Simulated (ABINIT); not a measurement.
# Calculated records

**Bi2Se3 (Paraguanajuatite): zone-centre phonons**

The structure is trigonal, space group R-3m (No. 166). The conventional cell has a = 4.103 Å, b = 4.103 Å, c = 27.848 Å, α = 90.00°, β = 90.00°, γ = 120.00°. Nearest to Bi lie 6 Se at 2.84 to 3.03 Å. Nearest to Se lie 6 Bi at 3.03 Å. Nearest to Se lie 3 Bi at 2.84 Å. Farther neighbours and most contacts between anions are not listed.

```xyz
5
Lattice="2.0515 1.1844 9.2826 -2.0515 1.1844 9.2826 0.0000 -2.3688 9.2826" Properties=species:S:1:pos:R:3 pbc="T T T"
Bi    0.0000    0.0000   11.1788
Bi    0.0000    0.0000   16.6692
Se    0.0000    0.0000    0.0000
Se    0.0000    0.0000    5.8207
Se    0.0000    0.0000   22.0272
```

| Property | Result |
| --- | --- |
| method | DFT LDA, scalar-relativistic, plane waves, HGH norm-conserving pseudopotentials |
| program | ABINIT 10.8.3 |
| settings of one run | cutoff 20 Ha, 9×9×9 k-mesh, nonlocal form spherical harmonics, Gaussian occupations, smearing width 0.001 Ha, q point (0, 0, 0), tolvrs 1.00e-10 |
| notes | The program’s warnings: Pseudopotential file pspxc: 1, not equal TO input ixc: 7 
. These are harmonic frequencies at zero temperature: anharmonic shifts and linewidths and thermal expansion are left out. Spin-orbit coupling is left out, which can matter for the heavy elements here. The HGH files keep few electrons and have no core correction, which is cheap but rough for Bi. |
| space group after relaxation | R-3m |
| volume per atom | 27.1 Å³ |
| gap on the k-mesh | 0.0493 eV |
| highest optical zone-centre mode (no LO-TO term) | 178.8 cm⁻¹ |
| lowest optical zone-centre mode | 44.2 cm⁻¹ |
| imaginary optical modes at the zone centre (no q mesh in this session) | none |

At the LDA level the optical modes of Bi2Se3 (Paraguanajuatite) at the zone centre run from 44 to 179 cm⁻¹. The base run prints -0.91 GPa, mostly the error of a finite basis; the relaxation, with a smoothed and higher cutoff, had brought the cell to rest.

Measured cost of this study's runs, whether or not they are used above (ABINIT, LDA, Bi2Se3, 5 atoms), on shared hosts:

| run | k-mesh | cutoff | hardware | runs | wall time |
| --- | --- | --- | --- | --- | --- |
| single point | 6×6×6 | 20 Ha | 16 MPI ranks of Arm Neoverse V1 | 1 | 25 s |
| relax cell and atoms | 9×9×9 | 26 Ha | 16 MPI ranks of Arm Neoverse V1 | 1 | 35 min |
| single point | 9×9×9 | 20 Ha | 16 MPI ranks of Arm Neoverse V1 | 1 | 86 s |
| zone-centre linear response | 9×9×9 | 20 Ha | 16 MPI ranks of Arm Neoverse V1 | 1 | 11 min |
| zone-centre analysis | 9×9×9 | 20 Ha | 1 thread of Arm Neoverse V1 | 2 | 0.49 to 0.51 s each |

Each time is that of one step. Some steps read the files of earlier runs, which need not all be listed here.

[Host names and launcher messages were left out of these logs when they were recorded.]

[Logs are printed without paths, hosts, clocks, repeated set-up lines and the standing remarks that a program may print on its own settings, such as how far it seeks lower states.]

[Hosts, paths, dates, database ids (printed as entryN), source tags and the programs' standing remarks are cut or masked in the printed files.]
